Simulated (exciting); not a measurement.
Consider LiF (Griceite), space group Fm-3m.

```cif
data_structure
_symmetry_space_group_name_H-M 'P 1'
_symmetry_Int_Tables_number 1
_cell_length_a 2.8482
_cell_length_b 2.8482
_cell_length_c 2.8482
_cell_angle_alpha 60.000
_cell_angle_beta 60.000
_cell_angle_gamma 60.000
_cell_volume 16.34
loop_
_atom_site_label
_atom_site_type_symbol
_atom_site_fract_x
_atom_site_fract_y
_atom_site_fract_z
_atom_site_occupancy
F1 F 0.50000 0.50000 0.50000 1
Li2 Li 0.00000 0.00000 0.00000 1
```

Absorber: atom 1, with 6 Li at 2.01 Å (octahedral, site symmetry m-3m). Method: exciting, all-electron LAPW+lo, LDA, exchange and screened direct term (singlet BSE), 6×6×6 shifted k points, 9 conduction bands, |G+q| up to 3 bohr⁻¹, full RPA screening with nempty = 27, Lorentzian half width 0.45 eV.

**Question.** Predict the F K near-edge structure at this level.

Bound core exciton? Yes on this mesh: the first bright state (over 5 % of the brightest) lies at -1.08 eV from the Kohn–Sham onset and at -1.24 eV from the lowest bare transition of its own mesh; weaker or dark states reach down to -2.90 eV. Maxima (height): -1.1 eV (1.00) and 7.2 eV (0.21).

Energy from the Kohn–Sham onset, core level to the lowest empty state found on the meshes used; Im ε in relative units:

| E (eV) | Im ε |
| --- | --- |
| -5.0 | 0.02 |
| -4.5 | 0.03 |
| -4.0 | 0.03 |
| -3.5 | 0.05 |
| -3.0 | 0.07 |
| -2.5 | 0.11 |
| -2.0 | 0.21 |
| -1.5 | 0.52 |
| -1.0 | 1.00 |
| -0.5 | 0.70 |
| 0.0 | 0.60 |
| 0.5 | 0.55 |
| 1.0 | 0.45 |
| 1.5 | 0.39 |
| 2.0 | 0.35 |
| 2.5 | 0.32 |
| 3.0 | 0.31 |
| 3.5 | 0.29 |
| 4.0 | 0.28 |
| 4.5 | 0.22 |
| 5.0 | 0.15 |
| 5.5 | 0.12 |
| 6.0 | 0.11 |
| 6.5 | 0.13 |
| 7.0 | 0.19 |
| 7.5 | 0.20 |
| 8.0 | 0.14 |
| 8.5 | 0.09 |
| 9.0 | 0.07 |
| 9.5 | 0.05 |
| 10.0 | 0.04 |
| 10.5 | 0.03 |
| 11.0 | 0.03 |
| 11.5 | 0.03 |
| 12.0 | 0.03 |
| 12.5 | 0.02 |
| 13.0 | 0.02 |
| 13.5 | 0.02 |
| 14.0 | 0.02 |
| 14.5 | 0.02 |
| 15.0 | 0.02 |
| 15.5 | 0.03 |
| 16.0 | 0.03 |
| 16.5 | 0.04 |
| 17.0 | 0.05 |
| 17.5 | 0.06 |
| 18.0 | 0.07 |
| 18.5 | 0.09 |
| 19.0 | 0.10 |

With 216 k points the binding energies are rough. The kernel cutoff is low for a compact core orbital, so the effect of exchange is a lower bound. The zero comes from the unshifted 6×6×6 ground-state mesh; it is exact only where the band minimum lies on that mesh. The Kohn–Sham onset, 655 eV, is no photon energy: the scale needs a rigid shift. Bands and screening come from semilocal DFT, whose small gap overscreens. Vibrations and energy-dependent lifetimes are left out. The structure is a published determination, not relaxed.

Measured cost of this study's runs, whether or not they are used above (exciting, LDA, LAPW, LiF, 2 atoms, k-mesh 6×6×6), all on 4 MPI ranks of Arm Neoverse V1, shared host:

| run | empty bands | runs | wall time |
| --- | --- | --- | --- |
| SCF | – | 2 | 7.5 s each |
| core-level BSE | 9 | 1 | 6.5 min |

Each time is that of one step. Some steps read the files of earlier runs, which need not all be listed here.

[Banner, clock and machine lines of the logs are left out without a mark of their own.]

[Logs are printed without paths, hosts, clocks, repeated set-up lines and the standing remarks that a program may print on its own settings, such as how far it seeks lower states.]

[Hosts, paths, dates, database ids (printed as entryN), source tags and the programs' standing remarks are cut or masked in the printed files.]
